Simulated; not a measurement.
# VSe2 (model structure): what the settings do to the optical spectrum

How far do the settings move the optical read-outs of VSe2 (model structure)? The cell was made here by substitution or stacking, whether or not such a phase is known.

Main program and level: unnamed code; DFT, PBE, plane-wave PAW, default files, scalar-relativistic, independent-particle optical response without local fields.

## 1. The structure

The cell holds 3 atoms: 2 Se and 1 V. Cell: a = 3.342 Å, b = 3.342 Å, c = 30.212 Å, α = 90.0°, β = 90.0°, γ = 60.0°. All Ta replaced by V in a single layer of TaSe2. Vacuum lies along c. The height across the vacuum is the one that the program set for its solve, not the one typed.

## 2. Relaxation

Spectra hang on bond lengths, so the cell is first brought to its minimum.

This step: DFT, PBE, plane-wave PAW, default files, scalar-relativistic, relaxation.

Contents of input.yaml:

```yaml
crystal:
  lattice:
    - [3.3422504, 0.0, 0.0]
    - [1.6711252, 2.89447376, 0.0]
    - [0.0, 0.0, 19.3302756]
  atoms:
    - { symbol: Se, position: [0.0, 0.0, 0.58292689] }
    - { symbol: Se, position: [0.0, 0.0, 0.41707311] }
    - { symbol: V, position: [0.33333333, 0.33333333, 0.49992593], spin: 2.0 }
  periodic: [true, true, false]
magnetization:
  spin_polarized: true
kpoints:
  mp_grid: { grid: [9, 9, 1] }
scf:
  occupations: { method: fermi_dirac, width: 0.05 }
hamiltonian:
  xc: pbe
  pseudopotentials: { kind: paw }
output:
  forces: true
  stress: true
relax:
  f_tol: 0.02
  max_steps: 50
  cell: {}
```

On the command line:

```console
> dft run input.yaml --threads 4 --pin off --max-ram 8192MiB --backend cpu --events-out ev --progress --plain --runs-dir out
```

Numbers of over 12 decimals in the logs are rounded to 6 here.

Output:

```text
[...]
cell:  # Å, volume = 291.9761 Å³
    - [3.340555, 0, 0]
    - [1.670277, 2.893005, 0]
    - [0, 0, 30.211999]
  atoms:
    - { symbol: Se, position: [5.956044852174824e-18, 2.5699607242985253e-17, 0.372786] }
    - { symbol: Se, position: [6.348369399663451e-18, 2.5699607242985253e-17, 0.267008] }
    - { symbol: V, position: [0.333333, 0.333333, 0.319890] }
[key lines of the parts left out:]
SCF converged after 8 iterations
Magnetization: 0.9875 μB (22.9937 up, 22.0063 down)
Free energy (F): -13852.705118 eV
Fermi energy:    -5.446096 eV
P = ½ c Tr σ = -0.0320 N/m
```

Elapsed: 14 s, on 4 threads of Intel Xeon Platinum 8559C (Emerald Rapids), shared host; peak memory 0.75 GiB.

With the open boundary the program solves in a cell lengthened to 30.2 Å along the normal; volumes below are of that cell.

Relaxation path:

| step | energy less that of the first step (eV) | largest force component (eV/Å) | volume (Å³) |
| --- | --- | --- | --- |
| 1 | 0.0000 | 0.0885 | 292.27 |
| 2 | -0.0002 | 0.0571 | 292.45 |
| 3 | -0.0005 | 0.0033 | 291.98 |
| 4* | -0.0005 | 0.0033 | 291.98 |

Relaxation steps marked * repeat the geometry before them on a plane-wave basis chosen anew for their cell, so energy and pressure can jump there.

The run keeps the 6 symmetry operations that it works with, so distortions that break them were not tested.

| cell as run | before | after | change |
| --- | --- | --- | --- |
| a (Å) | 3.342 | 3.341 | -0.1 % |
| b (Å) | 3.342 | 3.341 | -0.1 % |

The relaxed structure:

```xyz
3
Lattice="3.3406 0.0000 0.0000 1.6703 2.8930 0.0000 0.0000 0.0000 30.2120" Properties=species:S:1:pos:R:3
Se    0.0000    0.0000   11.2626
Se    0.0000    0.0000    8.0668
V     1.6703    0.9643    9.6645
```

## 3. Spectrum

With the density converged, the vertical transitions are summed over the zone.

This step: DFT, PBE, plane-wave PAW, default files, scalar-relativistic, independent-particle optical response without local fields.

input.yaml, the sections that differ from step 2:

```yaml
crystal:
  lattice:
    - [3.3405549543, 0.0, 0.0]
    - [1.6702774772, 2.8930054532, 0.0]
    - [0.0, 0.0, 18.2]
  atoms:
    - { symbol: Se, position: [0.0, 0.0, 0.587795905] }
    - { symbol: Se, position: [0.0, 0.0, 0.412204095] }
    - { symbol: V, position: [0.3333333333, 0.3333333333, 0.4999887947], spin: 2.0 }
scf:
  occupations: { method: gaussian, width: 0.02 }
output:
  optics:
    e_range: [0, 20]
    de: 0.05
    sigma: 0.1
    nscf_kmesh: { grid: [18, 18, 1] }
    bands: { spectra_wanted_up_to: 20 }
# magnetization, kpoints, hamiltonian: as in step 2
# relax: removed
```

Output:

```text
[...]
Crystal: 3 atoms, lattice volume = 175.889 Å³
Basis set: ecut = 420 eV, 3493 PW (Γ)
Bands: 29, of which v1, the nominal top of the filled ones, is band 23 counted from 1 (22 counted from 0)
[...]
k-points: 12 of 81 (time reversal used)
[...]
SCF 1 converged in 16 iterations: F = -13852.704607 eV  dr2 = 7.05e-13
[...]
SCF converged after 16 iterations
Magnetization: 1.0000 μB (23.0000 up, 22.0000 down)
[...]
Free energy (F): -13852.704607 eV
[...]
Fermi energy:    0.001129 eV
[...]
(head of the table of spectra)
# eps_inf(xx yy zz) = 8.565039 8.565039 4.110692
# eps_inf_bands = all
# eps_inf_summed_bands(xx yy zz) = 8.548486 8.548486 4.094485
# eps_inf_completed(xx yy zz) = 8.565039 8.565039 4.110692
# k_sum = mesh_cells
# eps2_relative_error = 0.0012
# eps_inf_relative_error = 0.0038
# f_sum_n_eff(xx yy zz) = 19.992862 19.992862 20.008730 of n_electrons = 45.000000
# f_sum_n_eff_momentum_only(xx yy zz) = 16.830339 16.830339 16.779010
# n_bands = 82
# n_bands_set_by = photon_energy
# valid_up_to_ev = 26.227076
# evaluated_top_ev = 94.850000
# all_electron_strengths = true
# band_completion = completed
# lanczos_steps = 6
# wanted_up_to_ev = 20.000000
# change_inside_cells = 0.0008 (estimated)
```

Wall time 41 s (4 threads); peak memory 1.6 GiB.

Numbers from this step:

- magnetization: 1 μB
- absolute magnetization: 1.316 μB
- site moments: -0.05580, -0.05580, 0.9270 μB
- static polarisability along x: 10.96 Å
- onset (0.5 % absorbance, or the direct gap if higher): 0.6765 eV
- strongest absorbance peak: 3.129 eV
- peak absorbance: 19.72 %
- least direct gap on the mesh: 0.6765 eV
- bands summed: 82
- spectra valid up to: 26.23 eV
- program's estimate of the k-sum error in Im epsilon: 0.12 %
- electrons in the f-sum: 19.99

The absorbance of the free sheet, E ∥ x or y has structure finer than the step of the table below, so its rows give means over 0.5 eV, whole bins alone (the curve runs from 0 to 20 eV). Peaks (eV: height): 1.85: 9.30, 3.15: 19.6, 4.95: 14.9, 9.05: 17.9, 11.95: 13.3.

The absorbance of the free sheet, E ∥ x or y by photon energy; means over each step:

photon energy (eV), absorbance of the free sheet, E ∥ x or y (%) and a bar:
```
      0.5        0.3 
      1.0        5.4 #########
      1.5        6.0 ##########
      2.0        7.2 ############
      2.5        8.9 ###############
      3.0       17.5 ##############################
      3.5       17.3 ##############################
      4.0       14.6 #########################
      4.5       12.7 ######################
      5.0       12.4 #####################
      5.5        6.8 ###########
      6.0        3.7 ######
      6.5        2.9 ####
      7.0        2.7 ####
      7.5        3.8 ######
      8.0        7.1 ############
      8.5       11.5 ###################
      9.0       16.8 #############################
      9.5       14.4 ########################
     10.0       13.7 #######################
     10.5       13.8 ########################
     11.0        9.2 ###############
     11.5        9.4 ################
     12.0       11.9 ####################
     12.5        7.6 #############
     13.0        7.8 #############
     13.5        7.0 ############
     14.0        7.2 ############
     14.5        6.0 ##########
     15.0        5.8 #########
     15.5        5.5 #########
     16.0        4.7 ########
     16.5        3.7 ######
     17.0        2.9 ####
     17.5        2.6 ####
     18.0        2.6 ####
     18.5        2.2 ###
     19.0        2.0 ###
     19.5        2.1 ###
```

## 4. Uniaxial strain, x -2.0 %

How does the response follow a deformation of the cell?

input.yaml, the sections that differ from step 3:

```yaml
crystal:
  lattice:
    - [3.2737438552, 0.0, 0.0]
    - [1.6368719276, 2.8930054532, 0.0]
    - [0.0, 0.0, 18.2]
  atoms:
    - { symbol: Se, position: [0.0, 0.0, 0.587795905] }
    - { symbol: Se, position: [0.0, 0.0, 0.412204095] }
    - { symbol: V, position: [0.3333333333, 0.3333333333, 0.4999887947], spin: 2.0 }
output:
  optics:
    e_range: [0, 20]
    de: 0.05
    sigma: 0.1
    nscf_kmesh: { grid: [16, 16, 1] }
    bands: { spectra_wanted_up_to: 20 }
# magnetization, kpoints, scf, hamiltonian: as in step 3
```

Output:

```text
[...]
Crystal: 3 atoms, lattice volume = 172.371 Å³
Basis set: ecut = 420 eV, 3409 PW (Γ)
Bands: 29, of which v1, the nominal top of the filled ones, is band 23 counted from 1 (22 counted from 0)
[...]
k-points: 25 of 81 (time reversal used)
[...]
SCF 1 converged in 15 iterations: F = -13852.692554 eV  dr2 = 2.34e-14
[...]
SCF converged after 15 iterations
Magnetization: 1.0000 μB (23.0000 up, 22.0000 down)
[...]
Free energy (F): -13852.692554 eV
[...]
Fermi energy:    0.115734 eV
[...]
(head of the table of spectra)
# eps_inf(xx yy zz) = 9.514615 8.592241 4.139832
# eps_inf_bands = all
# eps_inf_summed_bands(xx yy zz) = 9.497981 8.575576 4.123559
# eps_inf_completed(xx yy zz) = 9.514615 8.592241 4.139832
# k_sum = mesh_cells
# eps2_relative_error = 0.0012
# eps_inf_relative_error = 0.0038
# f_sum_n_eff(xx yy zz) = 20.049445 20.048642 20.068482 of n_electrons = 45.000000
# f_sum_n_eff_momentum_only(xx yy zz) = 16.844018 16.842409 16.794260
# n_bands = 82
# n_bands_set_by = photon_energy
# valid_up_to_ev = 26.384319
# evaluated_top_ev = 95.200000
# all_electron_strengths = true
# band_completion = completed
# lanczos_steps = 6
# wanted_up_to_ev = 20.000000
# change_inside_cells = 0.0009 (estimated)
```

It took 72 s on 4 threads; peak memory 2.6 GiB.

Read-outs, printed or worked out from the files:

- magnetization: 1.0000 μB
- absolute magnetization: 1.282 μB
- site moments: -0.04883, -0.04883, 0.9029 μB
- static polarisability along x: 12.33 Å
- onset (0.5 % absorbance, or the direct gap if higher): 0.6174 eV
- strongest absorbance peak: 3.163 eV
- peak absorbance: 19.12 %
- least direct gap on the mesh: 0.6174 eV
- spectra valid up to: 26.38 eV
- electrons in the f-sum: 20.05

The atoms keep their fractional positions in the strained cell; they aren't relaxed.

The static polarisability goes from 11.0 to 12.3 Å, the least direct gap goes from 0.677 to 0.617 eV, the onset goes from 0.677 to 0.617 eV and the strongest peak goes from 3.13 to 3.16 eV, at 1.7 times the base run's time.

## 5. Summary of results

```json
{
  "static polarisability along x": "11.0 Å",
  "onset (0.5 % absorbance, or the direct gap if higher)": "0.677 eV",
  "strongest absorbance peak": "3.13 eV",
  "peak absorbance": "19.7 %"
}
```

**Reading.** The static polarisability moves in “uniaxial strain, x -2.0 %” (+13 %). Lines 0.1 eV wide carry a tail of absorption under the direct gap, past the threshold already at 0.63 eV. Excitons and phonon-assisted transitions are missing, and so are local fields; PBE gaps are as a rule too small, which pulls the onset down and the polarisability up. In the base run ε includes the program's bounded estimate of what the bands above those summed add. The magnetic state comes from one start and need not be the lowest. In the base run the cell is 18.2 Å high, and the in-plane polarisability is (ε − 1) times that height over 4π; a run in another cell uses its own height.

[Logs are printed without paths, hosts, clocks, repeated set-up lines and the standing remarks that a program may print on its own settings, such as how far it seeks lower states.]

[Hosts, paths, dates, database ids (printed as entryN), source tags and the programs' standing remarks are cut or masked in the printed files.]
